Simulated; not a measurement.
# Ag (Fm-3m) as a conductor: channels at the Fermi level, part 2 of 3

Is Ag (Fm-3m) a good ballistic conductor?

unnamed code; plane-wave DFT, PBE, fully relativistic PAW files, spin-orbit coupling; ballistic transport by layer matching (Landauer), zero bias.

So far. Step 2 (The bulk crystal): The pressure of 4.6 GPa shows that this functional would expand the cell, by an amount that the stiffness sets; the lattice is kept as given.

## Step 3: Current along the normal of (100)

The cell is set up so that its first two vectors span the (100) plane. A perfect crystal passes every channel, so the count of right-moving states at the Fermi level is the result. The mesh across the current, 26×26, is finer than the density's, because channels open and close sharply across the zone. Energies from -0.27 to 0.27 eV in steps of 0.036 eV cover the slope of the Fermi function at 300 K, so the program can form a conductance.

System of this step: Ag. Symmetry: Fm-3m, No. 225, cubic system. Conventional cell: a = 4.085 Å, b = 4.085 Å, c = 4.085 Å, α = 90.00°, β = 90.00°, γ = 90.00°. Nearest to Ag lie 12 Ag at 2.89 Å. built on the (1 0 0) plane.

Contents of input.yaml:

```yaml
crystal:
  lattice:
    - [2.8888847545, 0.0, 0.0]
    - [0.0, 2.8888847545, 0.0]
    - [0.0, 0.0, 4.0855]
  atoms:
    - { symbol: Ag, position: [0.0, 0.0, 0.0] }
    - { symbol: Ag, position: [0.5, 0.5, 0.5] }
hamiltonian:
  xc: pbe
  pseudopotentials: { kind: paw_fr }
scf:
  occupations: { method: fermi_dirac, width: 0.1 }
magnetization:
  noncollinear: true
  spin_orbit: true
kpoints:
  mp_grid: { grid: [14, 14, 10] }
output:
  transmission:
    leads: [[0, 0]]
    kmesh: [26, 26]
    e_range: [-0.27, 0.27]
    de: 0.036
```

Launch:

```sh
> dft run input.yaml --threads 2 --pin off --max-ram 4096MiB --backend cpu --events-out ev --progress --plain --runs-dir out
```

Numbers of over 12 decimals in the logs are rounded to 6 here.

What it wrote:

```text
[...]
Crystal: 2 atoms, lattice volume = 34.096 Å³
Basis set: ecut = 420 eV, 673 PW (Γ)
Bands: 46, of which v1, the nominal top of the filled ones, is band 38 counted from 1 (37 counted from 0)
Symmetry: 32 space group operations + 32 with time reversal
[...]
k-points: 216 of 1960
Projection manifold: j_resolved (fully-relativistic pseudo-atomic orbitals)
[...]
SCF iter   1: F=—  HF=-15186.290218 eV  |F-HF|=—  |Δ(HF+E_count)|=         —  Δρ=6.97e-2  dr2=1.78e0  dr2_m=0.00e0 (ungated)  ethr=3.10e-3  |M|=0.00e0 ∫|m|=0.00e0 μB  |m|>n=0.0e0 m-floor=0.0e0 τ_xc=0.0e0  β_m=0.30  ⟨swp⟩=8.1  Hψ=23526  notcnv=0  defer=126
[...]
spin=Noncollinear: Kerker preconditioning applied to the charge; magnetization (m_x, m_y, m_z) channels mix plain (no charge-response kernel on spin).
SCF iter   2: F=—  HF=-15185.978313 eV  |F-HF|=—  |Δ(HF+E_count)|=   3.12e-1  Δρ=4.20e-2  dr2=6.81e-1  dr2_m=0.00e0 (ungated)  ethr=3.10e-3  |M|=0.00e0 ∫|m|=0.00e0 μB  |m|>n=0.0e0 m-floor=0.0e0 τ_xc=0.0e0  β_m=0.52  ⟨swp⟩=2.0  Hψ=6396  notcnv=0  defer=488
[...]
SCF iter   8: F=-15185.798423 eV  HF=-15185.798423 eV  |F-HF|=1.33e-9  |Δ(HF+E_count)|=   2.02e-8  Δρ=5.40e-6  dr2=8.59e-9  dr2_m=0.00e0 (ungated)  ethr=2.63e-10  |M|=0.00e0 ∫|m|=0.00e0 μB  |m|>n=0.0e0 m-floor=0.0e0 τ_xc=0.0e0  ⟨swp⟩=7.4  Hψ=14709  notcnv=0
SCF 1 converged in 8 iterations: F = -15185.798423 eV  dr2 = 8.59e-9
[...]
transmission: 66 of 630 steps passed
transmission: 126 of 630 steps passed
[...]
transmission: 630 of 630 steps passed
SCF converged after 8 iterations
Magnetization: |M| = 0.0000 μB,  M = (+0.0000, +0.0000, +0.0000) μB
Absolute magnetization: 0.0000 μB (∫|m|)
  site 0: m = (+0.0000, +0.0000, +0.0000) μB, |m| = 0.0000 μB  (R = 1.19 Å)
  site 1: m = (+0.0000, +0.0000, +0.0000) μB, |m| = 0.0000 μB  (R = 1.19 Å)
Free energy (F): -15185.798423 eV
[...]
Internal energy: -15185.781314 eV  (E = F + TS)
E sigma→0 (E₀):  -15185.789868 eV
Entropy (-TS):   -0.017108 eV (-8.554 meV/atom)
Fermi energy:    17.393858 eV
[...]
--- Band table (eV; the first three rows and the last of 216) ---
  k-point 0: bands = [... 34 lower, 14.5089, 14.5089, 14.8374, 14.8374, 18.9460, 18.9460, 24.1205, 24.1205, ... 4 higher]
  k-point 1: bands = [... 34 lower, 14.4410, 14.4410, 14.7754, 14.7754, 18.2991, 18.2991, 24.9228, 24.9228, ... 4 higher]
  k-point 2: bands = [... 34 lower, 14.2509, 14.2509, 14.6100, 14.6100, 16.9902, 16.9902, 26.6907, 26.6907, ... 4 higher]
  k-point 215: bands = [... 34 lower, 14.6529, 14.6529, 23.1494, 23.1494, 23.1494, 23.1494, 23.4802, 23.4802, ... 4 higher]
--- Transmission ---
  basis      : 69 plane waves across, 6 finite elements along
  points     : 105, standing for a mesh of 26 x 26
  filling    : by the input's occupations and mesh, since the crystals that have channels conduct as metals do. If one of these is a semiconductor, that mesh has misplaced its level
  energies   : 16 from -0.270000 to 0.270000 eV about the Fermi level, 0.036000 eV apart; the leads are filled to 0.000000 eV, and channels, transmission and decay are at 0.018000 eV
  crystal 0  : Ag2, at the sites [0, 0], period 4.0855 Å: whole cells are its period
    offset         : up to 0.0000 Å between an atom of the period and one for which it stands
    filled         : 25.2 meV under the level at which it is neutral
    channels       : 1.825444e0 of both spins
    conductance    : 8.4965e14 S/m² at 300 K; may be off by some 0.0 % by where its bands' edges are placed, 4.8 % from the k-mesh, 0.2 % from the distance to neutral
    slowest decay  : 0.0595 /Å at (0.4615, 0.3462)
```

It took 10 min on 2 threads of Arm Neoverse N1, shared host; peak memory 0.68 GiB; 17 min of CPU time.

This step gave:

```
free energy                                : -15185.7984 eV
energy at zero smearing                    : -15185.7899 eV
Fermi energy                               : 17.39 eV
cell area                                  : 8.346 Å²
ballistic conductance of the lead          : 8.50e14 S/m²
estimated errors of the lead's conductance : 0, 4.8, 0.2 % (band edges, k-mesh, distance from neutral)
lead conductance per cell                  : 0.9152 G₀
```

Both spins together. Table of open channels, zone mean, lead by energy, zero at the Fermi level:

| energy (eV) | open channels, zone mean, lead |
| --- | --- |
| -0.270 | 1.75 |
| -0.234 | 1.83 |
| -0.198 | 1.83 |
| -0.162 | 1.83 |
| -0.126 | 1.83 |
| -0.090 | 1.85 |
| -0.054 | 1.83 |
| -0.018 | 1.83 |
| 0.018 | 1.83 |
| 0.054 | 1.83 |
| 0.090 | 1.85 |
| 0.126 | 1.87 |
| 0.162 | 1.87 |
| 0.198 | 1.87 |
| 0.234 | 1.92 |
| 0.270 | 1.90 |

Open channels over k1 and k2. At -0.0180 eV from the Fermi level (the log's summary may quote the solved energy on the other side of it), spin spinor.

Values, 12 rows by 16 columns, each cell a mean:
```
0.00 0.26 1.08 1.93 2.00 2.00 2.00 2.00 2.00 2.00 2.00 2.00 2.00 1.57 0.86 0.06
0.12 1.61 2.00 2.00 2.00 2.00 2.00 2.00 2.00 2.00 2.00 2.00 2.00 2.00 2.00 0.96
0.77 2.00 2.00 2.00 2.00 2.00 2.00 2.00 2.00 2.00 2.00 2.00 2.00 2.00 2.00 2.00
2.66 2.00 2.00 2.00 2.00 2.00 2.00 2.00 2.00 2.00 2.00 2.00 2.00 2.00 2.00 2.00
2.28 2.00 2.00 2.00 2.00 2.00 2.00 2.00 2.00 2.00 2.00 2.00 2.00 2.00 2.00 2.00
0.77 2.00 2.00 2.00 2.00 2.00 2.00 2.00 2.00 2.00 2.00 2.00 2.00 2.00 2.00 2.00
0.96 2.00 2.00 2.00 2.00 2.00 2.00 2.00 2.00 2.00 2.00 2.00 2.00 2.00 2.00 2.00
3.23 2.00 2.00 2.00 2.00 2.00 2.00 2.00 2.00 2.00 2.00 2.00 2.00 2.00 2.00 2.00
1.53 2.00 2.00 2.00 2.00 2.00 2.00 2.00 2.00 2.00 2.00 2.00 2.00 2.00 2.00 2.00
0.53 1.86 2.00 2.00 2.00 2.00 2.00 2.00 2.00 2.00 2.00 2.00 2.00 2.00 2.00 1.62
0.00 1.07 2.00 2.00 2.00 2.00 2.00 2.00 2.00 2.00 2.00 2.00 2.00 2.00 1.82 0.47
0.00 0.02 0.15 1.01 1.22 2.92 2.50 1.08 1.08 1.36 2.92 2.36 1.08 0.65 0.12 0.00
```
Columns: k1 (b1) from -0.5 to 0.462; rows upwards: k2 (b2) from -0.5 to 0.462.

Spin spinor, k parallel (0, 0); listed up to 1.5 Å⁻¹. The Im kz of the slowest decaying states by energy, zero at the Fermi level:

| energy (eV) | decay 1 (Å⁻¹) | decay 2 (Å⁻¹) | decay 3 (Å⁻¹) | decay 4 (Å⁻¹) |
| --- | --- | --- | --- | --- |
| -0.270 | 0.681 | 0.703 | 1.07 | 1.13 |
| -0.234 | 0.684 | 0.705 | 1.07 | 1.14 |
| -0.198 | 0.687 | 0.707 | 1.08 | 1.15 |
| -0.162 | 0.690 | 0.709 | 1.08 | 1.15 |
| -0.126 | 0.692 | 0.711 | 1.08 | 1.16 |
| -0.090 | 0.695 | 0.713 | 1.08 | 1.17 |
| -0.054 | 0.697 | 0.715 | 1.08 | 1.18 |
| -0.018 | 0.699 | 0.717 | 1.08 | 1.19 |
| 0.018 | 0.702 | 0.719 | 1.09 | 1.20 |
| 0.054 | 0.704 | 0.721 | 1.09 | 1.21 |
| 0.090 | 0.706 | 0.723 | 1.09 | 1.22 |
| 0.126 | 0.709 | 0.725 | 1.09 | 1.23 |
| 0.162 | 0.711 | 0.726 | 1.09 | 1.24 |
| 0.198 | 0.713 | 0.728 | 1.09 | 1.26 |
| 0.234 | 0.715 | 0.730 | 1.09 | 1.27 |
| 0.270 | 0.717 | 0.731 | 1.10 | 1.30 |

Slowest decay crystal 0 over k1 and k2. At -0.0180 eV from the Fermi level (the log's summary may quote the solved energy on the other side of it), spin spinor.

Ten even steps from '0' (0.000) to '9' (0.372):
```
77642000000000000000002467
76300000000000000000000036
74000000000000000000000004
72000000000000000000000002
60000000000000000000000000
50000000000000000000000000
30000000000000000000000000
00000000000000000000000000
00000000000000000000000000
00000000000000000000000000
20000000000000000000000000
80000000000000000000000000
90000000000000000000000000
80000000000000000000000000
20000000000000000000000000
00000000000000000000000000
00000000000000000000000000
00000000000000000000000000
30000000000000000000000000
50000000000000000000000000
60000000000000000000000000
72000000000000000000000002
74000000000000000000000004
76300000000000000000000036
77642000000000000000002467
77777653000289820003567777
```
Columns: k1 (b1) from -0.5 to 0.462; rows upwards: k2 (b2) from -0.5 to 0.462.

The program's largest error estimate for it is 4.8 %, from the k-mesh.

By hand: G/A = G0 N/A = 7.748×10⁻⁵ S × 0.9152 / 8.346×10⁻²⁰ m² = 0.850×10¹⁵ S/m², with N the thermal mean of the channels per spin.

## Step 4: Current along the normal of (110)

The cell is set up so that its first two vectors span the (110) plane. A perfect crystal passes every channel, so the count of right-moving states at the Fermi level is the result.

This run holds the same structure in another cell (b 2.889 → 4.085 Å, c 4.085 → 2.889 Å).

input.yaml, the sections that differ from step 3:

```yaml
crystal:
  lattice:
    - [2.8888847545, 0.0, 0.0]
    - [0.0, 4.0855, 0.0]
    - [0.0, 0.0, 2.8888847545]
  atoms:
    - { symbol: Ag, position: [0.0, 0.0, 0.0] }
    - { symbol: Ag, position: [0.5, 0.5, 0.5] }
kpoints:
  mp_grid: { grid: [14, 10, 14] }
output:
  transmission:
    leads: [[0, 0]]
    kmesh: [26, 18]
    e_range: [-0.27, 0.27]
    de: 0.036
# hamiltonian, scf, magnetization: as in step 3
```

What it wrote:

```text
[...]
Crystal: 2 atoms, lattice volume = 34.096 Å³
Basis set: ecut = 420 eV, 673 PW (Γ)
Bands: 46, of which v1, the nominal top of the filled ones, is band 38 counted from 1 (37 counted from 0)
Symmetry: 32 space group operations + 32 with time reversal
[...]
k-points: 216 of 1960
Projection manifold: j_resolved (fully-relativistic pseudo-atomic orbitals)
[...]
SCF iter   1: F=—  HF=-15186.290285 eV  |F-HF|=—  |Δ(HF+E_count)|=         —  Δρ=6.97e-2  dr2=1.77e0  dr2_m=0.00e0 (ungated)  ethr=3.10e-3  |M|=0.00e0 ∫|m|=0.00e0 μB  |m|>n=0.0e0 m-floor=0.0e0 τ_xc=0.0e0  β_m=0.30  ⟨swp⟩=8.0  Hψ=23621  notcnv=0  defer=116
[...]
SCF iter   8: F=-15185.798423 eV  HF=-15185.798423 eV  |F-HF|=1.35e-9  |Δ(HF+E_count)|=   1.96e-8  Δρ=5.29e-6  dr2=8.22e-9  dr2_m=0.00e0 (ungated)  ethr=2.63e-10  |M|=0.00e0 ∫|m|=0.00e0 μB  |m|>n=0.0e0 m-floor=0.0e0 τ_xc=0.0e0  ⟨swp⟩=7.4  Hψ=14718  notcnv=0
SCF 1 converged in 8 iterations: F = -15185.798423 eV  dr2 = 8.22e-9
[...]
transmission: 56 of 560 steps passed
transmission: 112 of 560 steps passed
[...]
transmission: 560 of 560 steps passed
SCF converged after 8 iterations
Magnetization: |M| = 0.0000 μB,  M = (+0.0000, +0.0000, +0.0000) μB
Absolute magnetization: 0.0000 μB (∫|m|)
  site 0: m = (+0.0000, +0.0000, +0.0000) μB, |m| = 0.0000 μB  (R = 1.19 Å)
  site 1: m = (+0.0000, +0.0000, +0.0000) μB, |m| = 0.0000 μB  (R = 1.19 Å)
Free energy (F): -15185.798423 eV
[...]
Internal energy: -15185.781314 eV  (E = F + TS)
E sigma→0 (E₀):  -15185.789868 eV
Entropy (-TS):   -0.017108 eV (-8.554 meV/atom)
Fermi energy:    17.393858 eV
[...]
--- Band table (eV; the first three rows and the last of 216) ---
  k-point 0: bands = [... 34 lower, 14.5089, 14.5089, 14.8374, 14.8374, 18.9460, 18.9460, 24.1205, 24.1205, ... 4 higher]
  k-point 1: bands = [... 34 lower, 14.4028, 14.4028, 14.7534, 14.7534, 19.2376, 19.2376, 24.1301, 24.1301, ... 4 higher]
  k-point 2: bands = [... 34 lower, 14.1825, 14.1825, 14.6197, 14.6197, 19.9973, 19.9973, 24.1465, 24.1465, ... 4 higher]
  k-point 215: bands = [... 34 lower, 14.6529, 14.6529, 23.1494, 23.1494, 23.1494, 23.1494, 23.4802, 23.4802, ... 4 higher]
--- Transmission ---
  basis      : 101 plane waves across, 4 finite elements along
  points     : 140, standing for a mesh of 26 x 18
[...]
crystal 0  : Ag2, at the sites [0, 0], period 2.8889 Å: whole cells are its period
[...]
filled         : 23.6 meV under the level at which it is neutral
    channels       : 2.764957e0 of both spins
[...]
slowest decay  : 0.0621 /Å at (0.0769, 0.5000)
```

Elapsed: 24 min, on 2 threads; peak memory 0.68 GiB; 37 min of CPU time.

Numbers from this step:

```
cell area                                  : 11.80 Å²
ballistic conductance of the lead          : 9.02e14 S/m²
estimated errors of the lead's conductance : 0, 4.7, 0.3 % (band edges, k-mesh, distance from neutral)
lead conductance per cell                  : 1.375 G₀
```

Both spins together. Open channels, zone mean, lead against energy, zero at the Fermi level:

| energy (eV) | open channels, zone mean, lead |
| --- | --- |
| -0.270 | 2.73 |
| -0.234 | 2.73 |
| -0.198 | 2.73 |
| -0.162 | 2.73 |
| -0.126 | 2.70 |
| -0.090 | 2.71 |
| -0.054 | 2.71 |
| -0.018 | 2.75 |
| 0.018 | 2.76 |
| 0.054 | 2.76 |
| 0.090 | 2.77 |
| 0.126 | 2.74 |
| 0.162 | 2.77 |
| 0.198 | 2.79 |
| 0.234 | 2.83 |
| 0.270 | 2.88 |

Open channels over k1 and k2. At -0.0180 eV from the Fermi level (the log's summary may quote the solved energy on the other side of it), spin spinor.

Values, 12 rows by 16 columns, each cell a mean:
```
3.74 3.33 3.69 4.00 4.00 4.00 4.00 2.36 1.33 3.38 4.00 4.00 4.00 4.00 3.44 3.33
3.23 2.00 2.36 3.08 4.00 4.00 4.00 4.00 4.00 4.00 4.00 4.00 3.90 2.67 2.10 2.00
3.23 2.00 2.00 2.00 2.10 3.33 3.90 4.00 4.00 4.00 3.64 2.92 2.00 2.00 2.00 2.00
3.23 2.00 2.00 2.00 2.00 2.00 2.56 2.67 2.67 2.67 2.31 2.00 2.00 2.00 2.00 2.00
3.23 2.00 2.00 2.00 2.00 2.00 2.00 2.00 2.00 2.00 2.00 2.00 2.00 2.00 2.00 2.00
3.23 2.00 2.00 2.00 2.00 2.00 2.00 2.00 2.00 2.00 2.00 2.00 2.00 2.00 2.00 2.00
3.23 2.00 2.00 2.00 2.00 2.00 2.00 2.00 2.00 2.00 2.00 2.00 2.00 2.00 2.00 2.00
3.23 2.00 2.00 2.00 2.00 2.00 2.00 2.00 2.00 2.00 2.00 2.00 2.00 2.00 2.00 2.00
3.23 2.00 2.00 2.00 2.05 2.67 3.79 4.00 4.00 4.00 3.28 2.46 2.00 2.00 2.00 2.00
3.23 2.00 2.00 2.41 3.38 4.00 4.00 4.00 4.00 4.00 4.00 3.79 3.23 2.00 2.00 2.00
3.49 2.67 3.38 4.00 4.00 4.00 4.00 3.18 2.67 3.69 4.00 4.00 4.00 4.00 2.87 2.67
4.00 4.00 4.00 4.00 4.00 4.00 3.38 0.51 0.00 1.44 4.00 4.00 4.00 4.00 4.00 4.00
```
Columns: k1 (b1) from -0.5 to 0.462; rows upwards: k2 (b2) from -0.5 to 0.444.

Spin spinor, k parallel (0, 0); listed up to 1.5 Å⁻¹. Im kz of the slowest decaying states against energy, zero at the Fermi level:

```
energy (eV)  decay 1 (Å⁻¹)  decay 2 (Å⁻¹)  decay 3 (Å⁻¹)  decay 4 (Å⁻¹)
     -0.270          0.310          0.736          0.771          0.985
     -0.234          0.309          0.738          0.772          0.986
     -0.198          0.307          0.740          0.773          0.988
     -0.162          0.306          0.742          0.774          0.990
     -0.126          0.304          0.744          0.775          0.991
     -0.090          0.302          0.746          0.775          0.993
     -0.054          0.301          0.748          0.776          0.994
     -0.018          0.299          0.749          0.777          0.996
      0.018          0.297          0.751          0.778          0.997
      0.054          0.295          0.753          0.779          0.999
      0.090          0.293          0.754          0.780           1.00
      0.126          0.290          0.756          0.781           1.00
      0.162          0.288          0.757          0.781           1.00
      0.198          0.285          0.759          0.782           1.00
      0.234          0.283          0.760          0.783           1.01
      0.270          0.280          0.762          0.784           1.01
```

Slowest decay crystal 0 over k1 and k2. At -0.0180 eV from the Fermi level (the log's summary may quote the solved energy on the other side of it), spin spinor.

Values, 12 rows by 16 columns, each cell a mean:
```
0.000 0.000 0.000 0.000 0.000 0.000 0.000 0.034 0.065 0.013 0.000 0.000 0.000 0.000 0.000 0.000
0.000 0.000 0.000 0.000 0.000 0.000 0.000 0.000 0.000 0.000 0.000 0.000 0.000 0.000 0.000 0.000
0.000 0.000 0.000 0.000 0.000 0.000 0.000 0.000 0.000 0.000 0.000 0.000 0.000 0.000 0.000 0.000
0.000 0.000 0.000 0.000 0.000 0.000 0.000 0.000 0.000 0.000 0.000 0.000 0.000 0.000 0.000 0.000
0.000 0.000 0.000 0.000 0.000 0.000 0.000 0.000 0.000 0.000 0.000 0.000 0.000 0.000 0.000 0.000
0.000 0.000 0.000 0.000 0.000 0.000 0.000 0.000 0.000 0.000 0.000 0.000 0.000 0.000 0.000 0.000
0.000 0.000 0.000 0.000 0.000 0.000 0.000 0.000 0.000 0.000 0.000 0.000 0.000 0.000 0.000 0.000
0.000 0.000 0.000 0.000 0.000 0.000 0.000 0.000 0.000 0.000 0.000 0.000 0.000 0.000 0.000 0.000
0.000 0.000 0.000 0.000 0.000 0.000 0.000 0.000 0.000 0.000 0.000 0.000 0.000 0.000 0.000 0.000
0.000 0.000 0.000 0.000 0.000 0.000 0.000 0.000 0.000 0.000 0.000 0.000 0.000 0.000 0.000 0.000
0.000 0.000 0.000 0.000 0.000 0.000 0.000 0.017 0.033 0.006 0.000 0.000 0.000 0.000 0.000 0.000
0.000 0.000 0.000 0.000 0.000 0.000 0.007 0.081 0.124 0.044 0.000 0.000 0.000 0.000 0.000 0.000
```
Columns: k1 (b1) from -0.5 to 0.462; rows upwards: k2 (b2) from -0.5 to 0.444.

The ballistic conductance of the lead is 9.0e14 S/m², 6.2 % over the 8.5e14 S/m² of the last finished run, no more than the error estimates, leads' steps apart, of 4.8 and 4.7 % together.

(Part 2 of 3 ends here.)

[Logs are printed without paths, hosts, clocks, repeated set-up lines and the standing remarks that a program may print on its own settings, such as how far it seeks lower states.]

[Hosts, paths, dates, database ids (printed as entryN), source tags and the programs' standing remarks are cut or masked in the printed files.]
